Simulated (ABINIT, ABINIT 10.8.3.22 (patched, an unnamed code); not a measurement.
# NaMgF3 (Pm-3m): G0W0 on several meshes in ABINIT

Wanted: mesh dependence and cost of G0W0 for NaMgF3 (Pm-3m).

Main program and level: ABINIT 10.8.3.22 (patched build); LDA and many-body steps on it, plane waves.

## Step 1: Starting point

The structure is cubic, space group Pm-3m (No. 221). The conventional cell has a = 3.951 Å, b = 3.951 Å, c = 3.951 Å, α = 90.00°, β = 90.00°, γ = 90.00°. Nearest to Na lie 12 F at 2.79 Å. Nearest to Mg lie 6 F at 1.98 Å. Nearest to F lie 2 Mg at 1.98 Å and 4 Na at 2.79 Å. Farther neighbours and most contacts between anions are not listed.

The cell and positions are those that the Materials Project relaxed with its own functionals (PBE, PBE+U or r2SCAN), kept fixed.

## Step 2: Empty states on the mesh, 2×2×2 mesh, 132 bands

This step: ABINIT 10.8.3.22 (patched build); DFT, LDA, plane waves, norm-conserving pseudopotentials.

The sums over transitions need many empty states on a uniform mesh; this step solves for them.

Contents of run.abi:

```
acell 3*1.0 Angstrom
rprim 
  3.950839000000 0.000000000000 0.000000000000
  0.000000000000 3.950839000000 0.000000000000
  0.000000000000 0.000000000000 3.950839000000
ntypat 3
znucl 11 12 9
natom 5
typat 1 2 3 3 3
xred 
  0.000000000000 0.000000000000 0.000000000000
  0.500000000000 0.500000000000 0.500000000000
  0.500000000000 0.500000000000 0.000000000000
  0.500000000000 0.000000000000 0.500000000000
  0.000000000000 0.500000000000 0.500000000000
pp_dirpath "pseudos"
pseudos "Na.upf, Mg.upf, F.upf"
ecut 38
ngkpt 2 2 2
nshiftk 1
shiftk 0 0 0
kptopt 1
chksymbreak 0
iscf -2
irdden 1
istwfk *1
nband 132
nbdbuf 12
tolwfr 1e-09
nstep 60
prtvol 0
indata_prefix "in"
outdata_prefix "out"
tmpdata_prefix "tmp"
```

Command:

```sh
$ abinit run.abi > log
```

Numbers of over 12 decimals in the logs are rounded to 6 here.

The program printed:

```text
.Version 10.8.3.22 of ABINIT. v10.8.2 released Aug 2026.

 Symmetries : space group Pm -3 m (#221); Bravais cP (primitive cubic)
[... echo of the input left out ...]
== DATASET  1 ==================================================================
-   mpi_nproc: 1, omp_nthreads: -1 (-1 if OMP is not activated)

--- !DatasetInfo
iteration_state: {dtset: 1, }
dimensions: {natom: 5, nkpt: 4, mband: 132, nsppol: 1, nspinor: 1, nspden: 1, mpw: 4700, }
cutoff_energies: {ecut:  38.0, pawecutdg:  -1.0, }
[...]
2.71947    2.71947    2.86449    2.90233    2.90233    2.90233    2.95833    2.95833
   2.95833    2.99764    3.00789    3.00789    3.00789    3.01231    3.01231    3.01231
   3.02216    3.02216    3.03758    3.03758
 prteigrs : prtvol=0 or 1, do not print more k-points.

== END DATASET(S) ==============================================================
================================================================================

 -outvars: echo values of variables after computation  --------
            nband         132
             nkpt           4
          spgroup         221
 [... the other variables as echoed above ...]

 Calculation completed.
```

The job ended after 54 s (1 MPI rank of Arm Neoverse V2, shared host; peak memory 0.11 GiB).

This step gave:

```
gap                                                           : 5.650 eV
k of the valence top                                          : 0.5, 0.5, 0.5
k of the conduction bottom                                    : 0, 0, 0
least direct gap                                              : 6.107 eV
k points computed                                             : 4
lowest point of the top converged band, above the valence top : 76.8599 eV
```

On this mesh the gap is 5.650 eV.

The density comes from a self-consistent run that is not shown.

## Step 3: Screening, 2×2×2 mesh, 60 bands, screening to 114.3 eV

The RPA dielectric matrix is built and inverted for each q.

This step: RPA screening on LDA, plane waves, norm-conserving pseudopotentials.

Edit run.abi of step 2 so:

```diff
@@ -23,10 +23,11 @@
 chksymbreak 0
-iscf -2
-irdden 1
 istwfk *1
-nband 132
-nbdbuf 12
-tolwfr 1e-09
-nstep 60
-prtvol 0
+occopt 1
+irdwfk 1
+optdriver 3
+nband 60
+ecuteps 4.2
+inclvkb 2
+awtr 1
+symchi 1
 indata_prefix "in"
```

Command:

```sh
$ abinit run.abi > log
```

The program printed:

```text
.Version 10.8.3.22 of ABINIT. v10.8.2 released Aug 2026.

 Symmetries : space group Pm -3 m (#221); Bravais cP (primitive cubic)
[... echo of the input left out ...]
== DATASET  1 ==================================================================
-   mpi_nproc: 1, omp_nthreads: -1 (-1 if OMP is not activated)

--- !DatasetInfo
iteration_state: {dtset: 1, }
dimensions: {natom: 5, nkpt: 4, mband: 60, nsppol: 1, nspinor: 1, nspden: 1, mpw: 4700, }
cutoff_energies: {ecut:  38.0, pawecutdg:  -1.0, }
electrons: {nelect:   4.00000000E+01, charge:   0.00000000E+00, occopt:   1.00000000E+00, tsmear:   1.00000000E-02, }

 SCREENING: Calculation of the susceptibility and dielectric matrices

 Based on a program developped by R.W. Godby, V. Olevano, G. Onida, and L. Reining.
 Incorporated in ABINIT by V. Olevano, G.-M. Rignanese, and M. Torrent.
.Using double precision arithmetic ; gwpc =  8

[... cell and pseudopotentials left out ...]
--------------------------------------------------------------------------------

 ==== K-mesh for the wavefunctions ====
 Number of points in the irreducible wedge :     4
[... list of points left out ...]
 Together with 48 symmetry operations and time-reversal symmetry
 yields     8 points in the full Brillouin Zone.

 ==== Q-mesh for the screening function ====
 Number of points in the irreducible wedge :     4
[... list of points left out ...]
 Together with 48 symmetry operations and time-reversal symmetry
 yields     8 points in the full Brillouin Zone.

 setmesh: FFT mesh size selected  =    27x   27x   27
          total number of points  =        19683

 vcoul_init : cutoff-mode = AUXILIARY_FUNCTION
 q-points for optical limit:   1
     1)      0.000010    0.000020    0.000030

- screening: taking advantage of time-reversal symmetry
- Maximum band index for partially occupied states nbvw = 20
- Remaining bands to be divided among processors   nbcw = 40
- Number of bands treated by each node ~40

 Number of electrons calculated from density =   40.0000; Expected =   40.0000
 average of density, n =  0.096116
 r_s =    1.3543
 omega_plasma =   29.9057 [eV]

 calculating chi0 at frequencies [eV] :
  1    0.000000E+00    0.000000E+00
  2    0.000000E+00    2.990565E+01

--------------------------------------------------------------------------------
  q-point number  1        q = ( 0.000000, 0.000000, 0.000000) [r.l.u.]
--------------------------------------------------------------------------------
[... chi0 elements left out ...]
 For q-point:  0.000010 0.000020 0.000030
  dielectric constant =   1.9437
  dielectric constant without local fields =   2.0265

  Average fulfillment of the sum rule on Im[epsilon] for q-point    1 :     26.26  [%]
[... wings left out ...]
  q-point number  2        q = ( 0.500000, 0.000000, 0.000000) [r.l.u.]
--------------------------------------------------------------------------------
[... chi0 elements left out ...]
  Average fulfillment of the sum rule on Im[epsilon] for q-point    2 :     33.29  [%]

 [... 2 further q-points ...]
```

It took 11 s on 1 MPI rank; peak memory 0.21 GiB.

This step gave:

| Quantity | Value |
| --- | --- |
| ε∞ with local fields, on this mesh, along the program's q direction | 1.944 |
| the same without local fields | 2.026 |
| plasma frequency | 29.91 eV |
| plane waves in the screening matrix | 171 |

Local fields lower ε∞ by 4 %. On a Γ-centred mesh this coarse the value itself is usually too large, while a short band sum pulls it down.

## Step 4: 2×2×2

The self-energy is evaluated for the states that the input lists, and the levels follow from it, in one-shot runs by the linearised quasiparticle equation.

This step: G0W0 on LDA, plane waves, norm-conserving pseudopotentials.

Edit run.abi of step 3 so:

```diff
@@ -26,8 +26,17 @@
 irdwfk 1
-optdriver 3
+optdriver 4
 nband 60
+gwcalctyp 0
+ecutsigx 38
+symsigma 1
+nkptgw 2
+kptgw 
+  0.5000000000 0.5000000000 0.5000000000
+  0.0000000000 0.0000000000 0.0000000000
+bdgw 
+  18 24
+  18 22
 ecuteps 4.2
-inclvkb 2
-awtr 1
-symchi 1
+irdscr 1
+ppmodel 1
 indata_prefix "in"
```

Command:

```sh
$ abinit run.abi > log
```

The program printed:

```text
.Version 10.8.3.22 of ABINIT. v10.8.2 released Aug 2026.

 Symmetries : space group Pm -3 m (#221); Bravais cP (primitive cubic)
[... echo of the input left out ...]
== DATASET  1 ==================================================================
-   mpi_nproc: 1, omp_nthreads: -1 (-1 if OMP is not activated)

--- !DatasetInfo
iteration_state: {dtset: 1, }
dimensions: {natom: 5, nkpt: 4, mband: 60, nsppol: 1, nspinor: 1, nspden: 1, mpw: 4700, }
cutoff_energies: {ecut:  38.0, pawecutdg:  -1.0, }
electrons: {nelect:   4.00000000E+01, charge:   0.00000000E+00, occopt:   1.00000000E+00, tsmear:   1.00000000E-02, }

 SIGMA: Calculation of the GW corrections

 Based on a program developped by R.W. Godby, V. Olevano, G. Onida, and L. Reining.
 Incorporated in ABINIT by V. Olevano, G.-M. Rignanese, and M. Torrent.
.Using double precision arithmetic ; gwpc =  8

[... cell and pseudopotentials left out ...]
--------------------------------------------------------------------------------

 ==== K-mesh for the wavefunctions ====
 Number of points in the irreducible wedge :     4
[... list of points left out ...]
 Together with 48 symmetry operations and time-reversal symmetry
 yields     8 points in the full Brillouin Zone.

 ==== Q-mesh for screening function ====
 Number of points in the irreducible wedge :     4
[... list of points left out ...]
 Together with 48 symmetry operations and time-reversal symmetry
 yields     8 points in the full Brillouin Zone.

 vcoul_init : cutoff-mode = AUXILIARY_FUNCTION
 q-points for optical limit:   1
     1)      0.000010    0.000020    0.000030
 setmesh: FFT mesh size selected  =    45x   45x   45
          total number of points  =        91125

 Number of electrons calculated from density =   40.0000; Expected =   40.0000
 average of density, n =  0.096116
 r_s =    1.3543
 omega_plasma =   29.9057 [eV]

 === KS Band Gaps ===
  >>>> For spin  1
   Minimum direct gap =   6.1069 [eV], located at k-point      :   0.0000  0.0000  0.0000
   Fundamental gap    =   5.6505 [eV], Top of valence bands at :   0.5000  0.5000  0.5000
                                       Bottom of conduction at :   0.0000  0.0000  0.0000
 SIGMA fundamental parameters:
 PLASMON POLE MODEL  1
 number of plane-waves for SigmaX                 4697
 number of plane-waves for SigmaC and W            171
 number of plane-waves for wavefunctions          4697
 number of bands                                    60
 number of independent spin polarizations            1
 number of spinorial components                      1
 number of k-points in IBZ                           4
 number of q-points in IBZ                           4
 number of symmetry operations                      48
 number of k-points in BZ                            8
 number of q-points in BZ                            8
 number of frequencies for dSigma/dE                 9
 frequency step for dSigma/dE [eV]                0.25
 number of omega for Sigma on real axis              0
 max omega for Sigma on real axis  [eV]           0.00
 zcut for avoiding poles [eV]                     0.10

 EPSILON^-1 parameters (SCR file):
 dimension of the eps^-1 matrix on file            171
 dimension of the eps^-1 matrix used               171
 number of plane-waves for wavefunctions          4697
 number of bands                                    60
 number of q-points in IBZ                           4
 number of frequencies                               2
 number of real frequencies                          1
 number of imag frequencies                          1

 matrix elements of self-energy operator (all in [eV])

 Perturbative Calculation

--- !SelfEnergy_ee
iteration_state: {dtset: 1, }
kpoint     : [   0.500,    0.500,    0.500, ]
spin       : 1
KS_gap     :    9.965
QP_gap     :   14.701
Delta_QP_KS:    4.736
data: !SigmaeeData |
     Band     E0 <VxcDFT>   SigX SigC(E0)      Z dSigC/dE  Sig(E)    E-E0       E
       18  -1.120 -22.707 -30.255   4.935   0.821  -0.217 -24.854  -2.147  -3.267
       19  -1.120 -22.707 -30.255   4.935   0.821  -0.217 -24.854  -2.147  -3.267
       20  -1.120 -22.707 -30.255   4.935   0.821  -0.217 -24.854  -2.147  -3.267
       21   8.845  -8.476  -3.052  -2.566   0.906  -0.104  -5.887   2.589  11.434
       22  11.369 -10.675  -4.721  -2.708   0.895  -0.117  -7.770   2.905  14.274
       23  11.369 -10.675  -4.721  -2.708   0.895  -0.117  -7.770   2.905  14.274
[...]
--- !SelfEnergy_ee
iteration_state: {dtset: 1, }
kpoint     : [   0.000,    0.000,    0.000, ]
spin       : 1
KS_gap     :    6.107
QP_gap     :   10.615
Delta_QP_KS:    4.508
data: !SigmaeeData |
     Band     E0 <VxcDFT>   SigX SigC(E0)      Z dSigC/dE  Sig(E)    E-E0       E
[...]
20  -1.576 -22.397 -29.913   4.860   0.823  -0.215 -24.583  -2.186  -3.763
       21   4.530 -10.163  -5.208  -2.377   0.901  -0.110  -7.840   2.322   6.853
       22  11.776 -12.005  -5.502  -2.811   0.897  -0.115  -8.695   3.310  15.086

== END DATASET(S) ==============================================================
================================================================================

 -outvars: echo values of variables after computation  --------
           etotal      0.0000000000E+00
            nband          60
             nkpt           4
          spgroup         221
 [... the other variables as echoed above ...]

 Calculation completed.
```

The job ended after 6.5 s (1 MPI rank; peak memory 0.25 GiB).

Numbers from this step:

```yaml
g0w0_gap_on_the_points_computed: 10.12 eV
starting_gap_on_the_mesh: 5.650 eV
k_of_the_valence_top: 0.5, 0.5, 0.5
k_of_the_conduction_bottom: 0, 0, 0
z_at_the_valence_top: 0.821
z_at_the_conduction_bottom: 0.901
least_direct_g0w0_gap_on_the_computed_points: 10.62 eV
```

The gap on the mesh goes from 5.65 eV to 10.12 eV, a correction of +4.47 eV.

## Step 5: Empty states on the mesh, 4×4×4 mesh, 66 bands

This step: DFT, LDA, plane waves, norm-conserving pseudopotentials.

Edit run.abi of step 4 so:

```diff
@@ -18,3 +18,3 @@
 ecut 38
-ngkpt 2 2 2
+ngkpt 4 4 4
 nshiftk 1
@@ -23,20 +23,10 @@
 chksymbreak 0
+iscf -2
+irdden 1
 istwfk *1
-occopt 1
-irdwfk 1
-optdriver 4
-nband 60
-gwcalctyp 0
-ecutsigx 38
-symsigma 1
-nkptgw 2
-kptgw 
-  0.5000000000 0.5000000000 0.5000000000
-  0.0000000000 0.0000000000 0.0000000000
-bdgw 
-  18 24
-  18 22
-ecuteps 4.2
-irdscr 1
-ppmodel 1
+nband 66
+nbdbuf 6
+tolwfr 1e-09
+nstep 60
+prtvol 0
 indata_prefix "in"
```

Command:

```sh
$ abinit run.abi > log
```

The program printed:

```text
.Version 10.8.3.22 of ABINIT. v10.8.2 released Aug 2026.

 Symmetries : space group Pm -3 m (#221); Bravais cP (primitive cubic)
[... echo of the input left out ...]
== DATASET  1 ==================================================================
-   mpi_nproc: 1, omp_nthreads: -1 (-1 if OMP is not activated)

--- !DatasetInfo
iteration_state: {dtset: 1, }
dimensions: {natom: 5, nkpt: 10, mband: 66, nsppol: 1, nspinor: 1, nspden: 1, mpw: 4700, }
cutoff_energies: {ecut:  38.0, pawecutdg:  -1.0, }
[...]
1.37709    1.38216    1.38216    1.47116    1.47116    1.47116    1.52087    1.53053
   1.53053    1.53053    1.56971    1.56971    1.56971    1.59272    1.59272    1.59272
   1.69419    1.69420
 prteigrs : prtvol=0 or 1, do not print more k-points.

== END DATASET(S) ==============================================================
================================================================================

 -outvars: echo values of variables after computation  --------
            nband          66
             nkpt          10
          spgroup         221
 [... the other variables as echoed above ...]

 Calculation completed.
```

Wall time 43 s (1 MPI rank); peak memory 0.11 GiB.

This step gave:

```yaml
gap: 5.650 eV
k_of_the_valence_top: 0.5, 0.5, 0.5
k_of_the_conduction_bottom: 0, 0, 0
least_direct_gap: 6.107 eV
k_points_computed: 10
lowest_point_of_the_top_converged_band_above_the_valence_top: 40.50 eV
```

On this mesh the gap is 5.650 eV.

(Part 1 of 2 ends here.)

[Paths, hosts, dates, memory and timing lines, banners, echoed tables and standing remarks are left out of the program output.]

[Logs are printed without paths, hosts, clocks, repeated set-up lines and the standing remarks that a program may print on its own settings, such as how far it seeks lower states.]

[Runs of the session that timed out or met a known fault of the program may be left out.]

[Hosts, paths, dates, database ids (printed as entryN), source tags and the programs' standing remarks are cut or masked in the printed files.]

[G0W0 gaps are taken among the corrected bands and points alone; a level outside them can change the order at an edge.]

[Where the unnamed code stands beside ABINIT at settings called matched, ABINIT's density can come from a denser mesh and the files from another edition; pairs whose starting gaps differed by over 0.03 eV were left out, so agreement reads better than it is.]
